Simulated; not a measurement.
# V_C (−1) in a 96-atom cell of SiC (F-43m), part 2 of 2

One charge state (−1) of a vacancy in SiC (F-43m), run in a cell of 96 host atoms with 1 C taken out.

Plane-wave PAW DFT, r2SCAN; relaxation and single points of a defect supercell at fixed charge in a uniform background.

So far. Step 2 (Relaxing the atoms, r2SCAN): Among the atoms that came to bonding distance: Si54–Si60 2.56 Å (from 3.08).

**3. Single point on the relaxed structure**

Level of this step: plane-wave PAW DFT, r2SCAN; single point of a charged defect supercell on the structure relaxed with r2SCAN; PAW set soft_1.

Defect states can disperse in a cell of this size, so the energy is taken again at a 2×2×2 shifted mesh, on the relaxed structure. This run also reports how far each state near the gap is spread, and the spin density at the nuclei.

The sampling is now a 2×2×2 shifted mesh.

qm1_M1.point/input.yaml reads:

```yaml
crystal:
  checkpoint: "../qm1_M1.relax.run"
  host: checkpoint
total_charge: -1
basis:
  ecutwfc: 500
  xc_grid: 2
hamiltonian:
  xc: r2scan
  pseudopotentials: { kind: paw, paw: { folder: soft_1 } }
kpoints:
  mp_grid: { grid: [2, 2, 2], shift: [0.5, 0.5, 0.5] }
magnetization:
  spin_polarized: true
  initial_magnetization: 1
  spin_locking: { lock_magnetization: hard }
scf:
  occupations: { method: fermi_dirac, width: 0.01 }
  max_iter: 100
output:
  forces: true
  eigenvalues: true
  charged_corrections:
    epsilon: 7.06
    static_epsilon: 10.43
    defect_position: [0.416667, 0.5625, 0.5625]
  eigenstates: { localisation: true }
  populations: true
  efg: {}
checkpoint:
  read: "../qm1_M1.relax.run"
  write: "../qm1_M1.point.run"
  compress: false
  write_wavefunctions: false
  write_every: 100000
```

The run is started by

```bash
dft run input.yaml --threads 4 --pin off --max-ram 15073MiB --backend cpu --events-out ev --progress --plain --runs-dir out
```

Numbers of over 12 decimals in the logs are rounded to 6 here.

The log of the run:

```text
[...]
crystal.checkpoint: the structure is that of <dir>, a `relax` run, at its step 10: its result, under r2scan at a charge of -1 e; 95 atoms read, 0 with a starting moment; crystal.structure_sha256 for this input is
[...]
Crystal: 95 atoms, lattice volume = 992.252 Å³
Basis set: ecut = 500 eV, 25191 PW (Γ), exchange–correlation on 144×180×180 points (8 copies of the dense FFT grid, shifted against one another)
Bands: 286, of which v1, the nominal top of the filled ones, is band 191 counted from 1 (190 counted from 0)
Symmetry: 1 space group operations
[...]
k-points: 4 of 8 (time reversal used)
[...]
Stability of the state it starts from, as read at its close in the collinear treatment: not read, because the mixer in use, unlike msr1, does not test its closes by its own steps (another_mixer); its run was given moments
Starting moments: Σ|m| = 1 μB on 95 of 95 sites; this step starts from the density that it was given
[...]
SCF iter  10: F=-42515.816258 eV  HF=-42515.816258 eV  |F-HF|=1.56e-9  |Δ(HF+E_count)|=   2.60e-8  Δρ=6.66e-7 (↑6.66e-7 ↓6.47e-7)  dr2=1.35e-8  dr2_τ=4.86e-11  dr2_m=3.48e-10  M=1.000 μB ∫|m|=1.148 μB  ethr=1.71e-11  ⟨swp⟩=4.0  Hψ=5461  notcnv=0
SCF 1 converged in 10 iterations: F = -42515.816258 eV  dr2 = 1.35e-8
[...]
this state was not tested for a lower state beside it, because the mixer in use, unlike msr1, does not test its closes by its own steps (another_mixer; see scf.mixing.algorithm and scf.lower_state_search)
SCF converged after 10 iterations
Magnetization: 1.0000 μB (191.0000 up, 190.0000 down)
Absolute magnetization: 1.1508 μB (∫|ρ↑−ρ↓|, with the PAW one-centre terms)
[...]
Per-site moments (μB) at R_I (Å): [(0.000210892, 0.777586), (2.5258987069312087e-5, 0.778865), (8.870639827534356e-5, 0.777233), [... 92 left out ...]
Free energy (F): -42515.816258 eV
[...]
Internal energy: -42515.816251 eV  (E = F + TS)
E sigma→0 (E₀):  -42515.816255 eV
Entropy (-TS):   -0.000007 eV (-0.000 meV/atom)
Fermi energy:    11.263612 (↑ 11.263768, ↓ 11.150560) eV
[...]
--- Forces (eV/Å), atoms counted from 1 ---
  atom   1  Si     0.05270478    -0.00851721    -0.00893382
  atom   2  C     -0.04605372     0.00231636     0.00368585
  [... 19 atoms left out ...]
  atom  22  C     -0.07687362    -0.02208898    -0.01928037
  [... 1 atom left out ...]
  atom  24  C     -0.00172136    -0.03265312     0.00617669
  [... 5 atoms left out ...]
  atom  30  C     -0.00442943     0.00940281    -0.03474984
  [... 17 atoms left out ...]
  atom  48  C     -0.01265195    -0.00184969     0.02032427
  [... 4 atoms left out ...]
  atom  53  Si     0.05788886     0.09867978     0.09529223
  atom  54  Si     0.02668941    -0.07893129     0.03693159
  [... 4 atoms left out ...]
  atom  59  C     -0.01256299     0.02104994    -0.00113621
  atom  60  Si     0.02288251     0.03445779    -0.07141577
  [... 23 atoms left out ...]
  atom  84  Si    -0.07740458    -0.09277727    -0.08776663
  atom  85  C     -0.10552023    -0.01242140    -0.01296961
  [... 10 atoms left out ...]
  max |Σ_I F_I| component: 1.59e-2 eV/Å
--- PAW observables at the nuclei: V_zz in 10²¹ V/m², potentials from the cell's mean, atoms counted from 1 ---
  [... 42 lines on atoms farther from the defect left out ...]
  atom  22  C  V_zz =    +0.489657   η = 0.0453   by run symmetry: allowed
            electrostatic potential = -418.469123 V   contact ρ = 865.729119 e/Å³   contact ρ_s (e/Å³): all electrons +0.371063, valence +0.397229
  [... 2 lines on atoms farther from the defect left out ...]
  atom  24  C  V_zz =    -0.282177   η = 0.2420   by run symmetry: allowed
[...]
atom  30  C  V_zz =    -0.288149   η = 0.2927   by run symmetry: allowed
[...]
atom  48  C  V_zz =    +1.405672   η = 0.0276   by run symmetry: allowed
[...]
atom  53  Si V_zz =    +1.045063   η = 0.7850   by run symmetry: allowed
[...]
atom  54  Si V_zz =    +3.115760   η = 0.3013   by run symmetry: allowed
[...]
atom  59  C  V_zz =    +1.407763   η = 0.0249   by run symmetry: allowed
[...]
atom  60  Si V_zz =    +3.116749   η = 0.3004   by run symmetry: allowed
[...]
atom  84  Si V_zz =    -1.152305   η = 0.7792   by run symmetry: allowed
[...]
atom  85  C  V_zz =    +0.514522   η = 0.0066   by run symmetry: allowed
[...]
--- Charged-cell corrections in eV (Makov–Payne, q = -1.000 e, ε = 7.060 of the electrons, 10.430 with the ions) ---
[...]
E_corr1          = +0.291298  (monopole, q²α_M/2εL)
  F Makov-Payne    = n/a  (the rows are of the electrons' constant alone; dft place-levels tells what screens the charge)
[...]
--- Band table (eV; the first three rows and the last of 8) ---
[...]
[... further k-points left out ...]
--- Löwdin populations: 95 sites ---
  site symbol       q [e]    m [muB]
     0     Si      2.9575     0.0011
     1      C      4.9759     0.0003
  [... 19 atoms left out ...]
    21      C      4.9538     0.0547
  [... 1 atom left out ...]
    23      C      4.9730     0.0184
  [... 5 atoms left out ...]
    29      C      4.9728     0.0186
  [... 17 atoms left out ...]
    47      C      4.9267    -0.0047
  [... 4 atoms left out ...]
    52     Si      3.3916     0.2757
    53     Si      3.2741     0.0338
  [... 4 atoms left out ...]
    58      C      4.9267    -0.0048
    59     Si      3.2743     0.0345
  [... 23 atoms left out ...]
    83     Si      3.3987     0.2853
    84      C      4.9546     0.0562
  [... 10 atoms left out ...]
  spilling = 0.010367 (of n_electrons = 381.000000)
```

The job ended after 5.2 min (4 threads of Arm Neoverse V2, shared host; peak memory 7.3 GiB; 19 min of CPU time).

In the SCF lines HF is the Harris–Foulkes energy and dr2 the Hartree energy of the density residual, in eV; the loop may stop once dr2 is under the threshold and the program's other checks hold. Hψ counts applications of the Hamiltonian.

Under r2SCAN at a 2×2×2 shifted mesh the largest force component on this structure is 0.11 eV/Å, so it isn't at rest in these settings.

From eigenstates.tsv, first k-point; energies on the run's zero. The participation number counts the atoms that a state is spread over, of 95; bands count from 0.

```
spin  band  energy (eV)  occupation  participation  largest share on  share
down   184        8.712        1.00           64.3               C65   0.03
down   185        8.775        1.00           60.8               C59   0.03
down   186        8.899        1.00           63.5               C89   0.03
down   187        9.069        1.00           66.0               C34   0.03
down   188        9.153        1.00           59.4               C93   0.03
down   189       10.846        1.00           16.4              Si84   0.12
down   190       11.438        0.00           80.0              Si53   0.04
down   191       12.039        0.00           13.2              Si53   0.18
down   192       12.341        0.00           72.0              Si60   0.04
down   193       12.458        0.00           17.7              Si60   0.14
down   194       12.480        0.00           87.1              Si54   0.02
  up   185        8.768        1.00           60.7               C59   0.03
  up   186        8.891        1.00           63.5               C89   0.03
  up   187        9.059        1.00           64.7               C34   0.03
  up   188        9.146        1.00           59.1               C93   0.03
  up   189       10.676        1.00           15.7              Si84   0.12
  up   190       11.128        1.00           11.2              Si53   0.20
  up   191       11.477        0.00           79.0              Si84   0.04
  up   192       12.198        0.00           14.6              Si60   0.16
  up   193       12.360        0.00           82.8              Si54   0.03
  up   194       12.446        0.00           88.6              Si54   0.02
  up   195       12.947        0.00           85.5              Si84   0.02
```

Under r2SCAN at the first k-point of a 2×2×2 shifted mesh, the highest filled state is spin up, spread over 11 of 95 atoms, and the lowest empty one, 0.31 eV above it, is spin down, spread over 80 of 95 atoms.

Löwdin populations of the atoms near the centre, and their excess over far atoms of the same element, which can also hold differences between inequivalent host sites (the log counts sites from 0):

```
atom  distance from the centre (Å)  electrons  excess
Si60                          1.73      3.274   0.317
Si54                          1.73      3.274   0.317
Si53                          1.87      3.392   0.435
Si84                          1.87      3.399   0.442
 C59                          2.95      4.927  -0.049
 C48                          2.95      4.927  -0.049
 C22                          3.07      4.954  -0.022
 C85                          3.08      4.955  -0.021
```

The largest moments in the atoms' spheres: Si84 0.07, Si53 0.06, C85 0.04, C22 0.04, Si21 0.01, C30 0.01 μB.

Isotropic hyperfine couplings from the contact spin densities (Fermi contact term with core polarisation, no dipolar part), the largest:

```
atom  isotope  distance from the centre (Å)  contact spin density (e/Å³)  A (MHz)
Si84     29Si                          1.87                         2.50   -329.8
Si53     29Si                          1.87                         2.37   -312.3
 C85      13C                          3.08                        0.372     62.0
 C22      13C                          3.07                        0.371     61.8
Si21     29Si                          4.74                        0.340    -44.8
Si45     29Si                          4.76                       0.0913    -12.0
Si51     29Si                          4.76                       0.0906    -11.9
Si19     29Si                          4.76                       0.0837    -11.0
Si13     29Si                          4.76                       0.0826    -10.9
Si54     29Si                          1.73                       0.0721     -9.5
```

From the caveats of place-levels on the r2SCAN run of this state at a 2×2×2 shifted mesh, each cut to its opening words:

- charge −1 (1 μB): it parts from the run at its places by a charge that spreads by about 1.7 Å along one vector (1.3 Å or more is wide), by its potential at epsilon 7.06, taken [...]
- charge −1 (1 μB): a band-filling correction moves a carrier to the host's band edge, which changes its energy by -0.330 eV
- charge −1 (1 μB): flagged: stability check not made

**4. What came out**

| Quantity | Value |
| --- | --- |
| charge | −1 |
| total moment | 1.00 μB, locked in the input |
| energy gained in the first finished relaxation of this state as set up | 3.26 eV, from the randomly displaced start |
| largest displacement from the ideal sites | 0.27 Å |
| atoms nearest to the centre | Si 1.73, Si 1.73, Si 1.87, Si 1.87, C 2.95, C 2.95 Å |
| highest filled state at the first k-point | spin up, spread over 11 of 95 atoms |
| lowest empty state at the first k-point | 0.31 eV above it, spin down, spread over 80 of 95 atoms |

**Reading.** At charge −1 the cell relaxes by 3.26 eV from its start (a figure that depends in part on that start) in its first finished relaxation; after the last one (r2SCAN) atoms stand up to 0.27 Å from the ideal sites; at the first k-point the highest filled state is spread over 11 of 95 atoms and the lowest empty one lies 0.31 eV above it. place-levels (r2SCAN) holds charge −1 at 1 μB, and puts (0/−1) at 1.96 eV (with band filling) (no change of the lowest state) and (−1/−2) at 1.70 eV (with band filling) (no change of the lowest state) above the valence top, with a gap of 1.70 eV. The energy fell by 3.256 eV from the randomly displaced start; against the sites as typed, Si60 ends farthest off, by 0.27 Å, once the mean shift is taken out. Against a neutral run at the same places, place-levels reads the difference in charge as wide (1.72 Å where it is widest against the cell, wide from 1.31 Å); the carrier so read can be that of either run. Under r2SCAN at a 2×2×2 shifted mesh, the place-levels run that reads this state adds a band-filling term of -0.33 eV, which it does where it finds carriers beyond a band edge of the host. Under r2SCAN the spin or a carrier reads as spread out; as far as it is, those hyperfine couplings shrink as the cell grows and aren't those of a centre alone. What this leaves open: r2SCAN makes the gap too small and tends to spread out bound carriers; force components of up to 0.11 eV/Å remain in a run at the final settings.

[Logs are printed without paths, hosts, clocks, repeated set-up lines and the standing remarks that a program may print on its own settings, such as how far it seeks lower states.]

[Hosts, paths, dates, database ids (printed as entryN), source tags and the programs' standing remarks are cut or masked in the printed files.]

[A defect's name tells the site on which it was built; relaxed atoms can leave that site.]

[For some hosts the program warned that the k-mesh of the response run may be too coarse for force constants and the static dielectric constant; such warnings are not shown here.]
